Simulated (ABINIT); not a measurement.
# SnS2 (Berndtite-2T): G0W0 with ABINIT, start to end

Wanted: ground state, empty states, screening and self-energy for SnS2 (Berndtite-2T).

Main program and level: ABINIT 10.8.3; LDA and many-body steps on it, plane waves.

The database entry behind the starting cell differs from later determinations by our own check (c about 0.5 % short), so it need not match the best structure at ambient conditions.

## 1. Starting point

It takes space group P-3m1 (No. 164, trigonal). Conventional cell: a = 3.639 Å, b = 3.639 Å, c = 5.868 Å, α = 90.00°, β = 90.00°, γ = 120.00°. Nearest to Sn lie 6 S at 2.56 Å. S has 3 Sn at 2.56 Å nearest. Farther neighbours and most contacts between anions are not listed.

The cell and positions come from the Crystallography Open Database and are kept as given unless a step says otherwise.

## 2. Ground state

This step: ABINIT 10.8.3; DFT, LDA, plane waves, norm-conserving pseudopotentials.

The ground-state density comes first.

run.abi reads:

```
acell 3*1.0 Angstrom
rprim 
  3.639000000016 -0.000000000004 0.000000000000
  -1.819500000005 3.151466444388 0.000000000000
  0.000000000000 0.000000000000 5.868000000000
ntypat 2
znucl 50 16
natom 3
typat 1 2 2
xred 
  0.000000000000 0.000000000000 0.000000000000
  0.333333333333 0.666666666667 0.250000000000
  0.666666666667 0.333333333333 0.750000000000
pp_dirpath "pseudos"
pseudos "Sn.upf, S.upf"
ecut 38
ngkpt 6 6 4
nshiftk 1
shiftk 0 0 0
kptopt 1
chksymbreak 0
nband 22
occopt 1
tolvrs 1e-10
nstep 60
prtwf 0
optforces 0
optstress 0
indata_prefix "in"
outdata_prefix "out"
tmpdata_prefix "tmp"
```

Started as:

```sh
$ OMP_NUM_THREADS=1 mpirun -n 8 abinit run.abi > log
```

Numbers of over 12 decimals in the logs are rounded to 6 here.

Output:

```text
.Version 10.8.3 of ABINIT. v10.8.2 released Aug 2026.

 Symmetries : space group P-3 m 1 (#164); Bravais hP (primitive hexag.)
================================================================================
 Values of the parameters that define the memory need of the present run
     intxc =       0    ionmov =       0      iscf =       7    lmnmax =       6
     lnmax =       6     mgfft =      64  mpssoang =       3    mqgrid =    3078
     natom =       3  nloc_mem =       1    nspden =       1   nspinor =       1
    nsppol =       1      nsym =      12    n1xccc =    2501    ntypat =       2
    occopt =       1   xclevel =       1
-    mband =          22        mffmem =           1         mkmem =           3
       mpw =        5137          nfft =      102400          nkpt =          24
================================================================================
  Rough estimation (10% accuracy) of disk space for files :
================================================================================

--------------------------------------------------------------------------------
------------- Echo of variables that govern the present computation ------------
--------------------------------------------------------------------------------
 -outvars: echo values of preprocessed input variables --------
            acell      1.8897261259E+00  1.8897261259E+00  1.8897261259E+00 Bohr

      chksymbreak           0
             ecut      3.80000000E+01 Hartree
-          fftalg         312

              ixc       -1012
              kpt      0.00000000E+00  0.00000000E+00  0.00000000E+00
                       1.66666667E-01  0.00000000E+00  0.00000000E+00
                       3.33333333E-01  0.00000000E+00  0.00000000E+00
                       5.00000000E-01  0.00000000E+00  0.00000000E+00
                       1.66666667E-01  1.66666667E-01  0.00000000E+00
                       3.33333333E-01  1.66666667E-01  0.00000000E+00
                       3.33333333E-01  3.33333333E-01  0.00000000E+00
                       0.00000000E+00  0.00000000E+00  2.50000000E-01
                       1.66666667E-01  0.00000000E+00  2.50000000E-01
   [... 13 further rows ...]
                       3.33333333E-01  1.66666667E-01  5.00000000E-01
                       3.33333333E-01  3.33333333E-01  5.00000000E-01
         kptrlatt        6    0    0      0    6    0      0    0    4
          kptrlen      4.12602802E+01
P           mkmem           3
            natom           3
            nband          22
            ngfft          40      40      64
             nkpt          24
            nstep          60
             nsym          12
           ntypat           2
              occ      2.000000  2.000000  2.000000  2.000000  2.000000  2.000000
                       2.000000  2.000000  2.000000  2.000000  2.000000  2.000000
                       2.000000  2.000000  2.000000  2.000000  2.000000  0.000000
                       0.000000  0.000000  0.000000  0.000000
        optforces           0
        optstress           0
            prtwf           0
            rprim      3.6390000000E+00 -4.0000000000E-12  0.0000000000E+00
[...]
spgroup         164

           tolvrs      1.00000000E-10

             xred      0.0000000000E+00  0.0000000000E+00  0.0000000000E+00
[...]
znucl       50.00000   16.00000

================================================================================

 chkinp: Checking input parameters for consistency.

================================================================================
== DATASET  1 ==================================================================
-   mpi_nproc: 8, omp_nthreads: 1 (-1 if OMP is not activated)

--- !DatasetInfo
iteration_state: {dtset: 1, }
dimensions: {natom: 3, nkpt: 24, mband: 22, nsppol: 1, nspinor: 1, nspden: 1, mpw: 5137, }
cutoff_energies: {ecut:  38.0, pawecutdg:  -1.0, }
electrons: {nelect:   3.40000000E+01, charge:   0.00000000E+00, occopt:   1.00000000E+00, tsmear:   1.00000000E-02, }

 Real(R)+Recip(G) space primitive vectors, cartesian coordinates (Bohr,Bohr^-1):
 R(1)=  6.8767134  0.0000000  0.0000000  G(1)=  0.1454183  0.0839573  0.0000000
 R(2)= -3.4383567  5.9554085  0.0000000  G(2)=  0.0000000  0.1679146  0.0000000
 R(3)=  0.0000000  0.0000000 11.0889129  G(3)=  0.0000000  0.0000000  0.0901802
 Unit cell volume ucvol=  4.5413131E+02 bohr^3
 Angles (23,13,12)=  9.00000000E+01  9.00000000E+01  1.20000000E+02 degrees

 getcut: wavevector=  0.0000  0.0000  0.0000  ngfft=  40  40  64
         ecut(hartree)=     38.000   => boxcut(ratio)=   2.07986

--- Pseudopotential description ------------------------------------------------
- Sn Generated using ONCVPSP code by D. R. Hamann
- 50.00000  22.00000  180309                  znucl, zion, pspdat
12 -1012 2 -1 1608                            pspcod,pspxc,lmax,lloc,mmax
     nproj     2     2     2
  pspatm : epsatm=   27.51067946
         --- l  ekb(1:nproj) -->
[...]
pspatm: atomic psp has been read  and splines computed

- S Generated using ONCVPSP code by D. R. Hamann
- 16.00000   6.00000  180309                  znucl, zion, pspdat
12 -1012 2 -1 1132                            pspcod,pspxc,lmax,lloc,mmax
     nproj     2     2     2
  pspatm : epsatm=    8.64647033
         --- l  ekb(1:nproj) -->
[...]
pspatm: atomic psp has been read  and splines computed

   1.52332308E+03                                ecore*ucvol(ha*bohr**3)
--------------------------------------------------------------------------------

_setup2: Arith. and geom. avg. npw (full set) are    5081.979    5081.955

================================================================================

--- !BeginCycle
iteration_state: {dtset: 1, }
solver: {iscf: 7, nstep: 60, nline: 4, wfoptalg: 0, }
tolerances: {tolvrs: 1.00E-10, }

     iter   Etot(hartree)      deltaE(h)  residm     vres2
 ETOT  1  -243.14732806437    -2.431E+02 3.495E-01 3.006E+02
 ETOT  2  -243.63675502134    -4.894E-01 1.898E-02 7.299E+01
 ETOT  3  -243.64473923721    -7.984E-03 8.019E-03 7.657E-01
 ETOT  4  -243.64479361274    -5.438E-05 3.335E-03 3.727E-02
 ETOT  5  -243.64479704691    -3.434E-06 3.188E-03 3.444E-03
 ETOT  6  -243.64479830187    -1.255E-06 5.236E-04 3.074E-05
 ETOT  7  -243.64479830453    -2.668E-09 7.961E-04 2.126E-05
 ETOT  8  -243.64479830615    -1.615E-09 9.090E-05 1.573E-07
 ETOT  9  -243.64479830613     1.626E-11 1.429E-04 1.189E-09
 ETOT 10  -243.64479830613    -1.791E-12 3.793E-05 8.581E-11

 At SCF step   10       vres2   =  8.58E-11 < tolvrs=  1.00E-10 =>converged.

--- !ResultsGS
iteration_state: {dtset: 1, }
comment   : Summary of ground state results
lattice_vectors:
- [  6.8767134,  -0.0000000,   0.0000000, ]
- [ -3.4383567,   5.9554085,   0.0000000, ]
- [  0.0000000,   0.0000000,  11.0889129, ]
lattice_lengths: [   6.87671,    6.87671,   11.08891, ]
lattice_angles: [ 90.000,  90.000, 120.000, ] # degrees, (23, 13, 12)
lattice_volume:   4.5413131E+02
convergence: {deltae: -1.791E-12, res2:  8.581E-11, residm:  3.793E-05, diffor:  0.000E+00, }
etotal    :  -2.43644798E+02
entropy   :   0.00000000E+00
fermie    :   1.71947072E-01
cartesian_stress_tensor: null
pressure_GPa: null
xred      :
- [  0.0000E+00,   0.0000E+00,   0.0000E+00, Sn]
- [  3.3333E-01,   6.6667E-01,   2.5000E-01,  S]
- [  6.6667E-01,   3.3333E-01,   7.5000E-01,  S]
cartesian_forces: null
force_length_stats: {min: null, max: null, mean: null, }

 Integrated electronic density in atomic spheres:
 ------------------------------------------------
 Atom  Sphere_radius  Integrated_density
[...]
2        2.00000          3.85715620
    3        2.00000          3.85715620
================================================================================

 ----iterations are completed or convergence reached----

 Mean square residual over all n,k,spin=   18.391E-08; max=  37.926E-06
 reduced coordinates (array xred) for    3 atoms
       0.000000000000      0.000000000000      0.000000000000
       0.333333333333      0.666666666667      0.250000000000
       0.666666666667      0.333333333333      0.750000000000
 rms dE/dt=  0.0000E+00; max dE/dt=  0.0000E+00; dE/dt below (all hartree)
    1       0.000000000000      0.000000000000      0.000000000000
    2       0.000000000000      0.000000000000      0.000000000000
    3       0.000000000000      0.000000000000      0.000000000000

 cartesian coordinates (angstrom) at end:
    1      0.000000     0.000000     0.000000
    2      2e-12     2.100978     1.467000
    3      1.819500     1.050489     4.401000
 length scales=  1.889726125908  1.889726125908  1.889726125908 bohr
              =  1.000000000000  1.000000000000  1.000000000000 angstroms
 prteigrs : about to open file out_EIG
 Fermi (or HOMO) energy (hartree) =   0.17195   Average Vxc (hartree)=  -0.37695
 Eigenvalues (hartree) for nkpt=  24  k points:
 kpt#   1, nband= 22, wtk=  0.00694, kpt=  0.0000  0.0000  0.0000 (reduced coord)
  -4.55288   -2.93252   -2.93252   -2.93227   -0.59677   -0.59677   -0.59483   -0.59384
  -0.59384   -0.33940   -0.26043   -0.04064    0.14707    0.14707    0.15794    0.15794
   0.17195    0.23508    0.29847    0.36542    0.36542    0.49470
 prteigrs : prtvol=0 or 1, do not print more k-points.

--- !EnergyTerms
iteration_state     : {dtset: 1, }
comment             : Components of total free energy in Hartree
kinetic             :  8.47731570640158E+01
hartree             :  1.00315748273630E+02
xc                  : -3.31594956438772E+01
Ewald energy        : -1.11605022302957E+02
psp_core            :  3.35436697286775E+00
local_psp           : -2.83735517091652E+02
non_local_psp       : -3.58803557816227E+00
total_energy        : -2.43644798306134E+02
total_energy_eV     : -6.62991271353236E+03
band_energy         : -3.28612212849181E+01

== END DATASET(S) ==============================================================
================================================================================

 -outvars: echo values of variables after computation  --------
           etotal     -2.4364479831E+02
            nband          22
             nkpt          24
          spgroup         164
 [... the other variables as echoed above ...]

 Calculation completed.
```

Wall time 12 s (8 MPI ranks of Arm Neoverse V2, shared host); peak memory 0.65 GiB.

Numbers from this step:

- total energy: -6629.9127 eV
- gap: 1.276 eV
- k of the valence top: 0, 0, 0
- k of the conduction bottom: 0.5, 0, 0.25
- least direct gap: 1.718 eV

The gap is indirect, with the least direct gap 0.44 eV higher.

(Part 1 of 3 ends here.)

[Paths, hosts, dates, memory and timing lines, banners, echoed tables and standing remarks are left out of the program output.]

[Logs are printed without paths, hosts, clocks, repeated set-up lines and the standing remarks that a program may print on its own settings, such as how far it seeks lower states.]

[Runs of the session that timed out or met a known fault of the program may be left out.]

[Hosts, paths, dates, database ids (printed as entryN), source tags and the programs' standing remarks are cut or masked in the printed files.]

[G0W0 gaps are taken among the corrected bands and points alone; a level outside them can change the order at an edge.]

[Where the unnamed code stands beside ABINIT at settings called matched, ABINIT's density can come from a denser mesh and the files from another edition; pairs whose starting gaps differed by over 0.03 eV were left out, so agreement reads better than it is.]
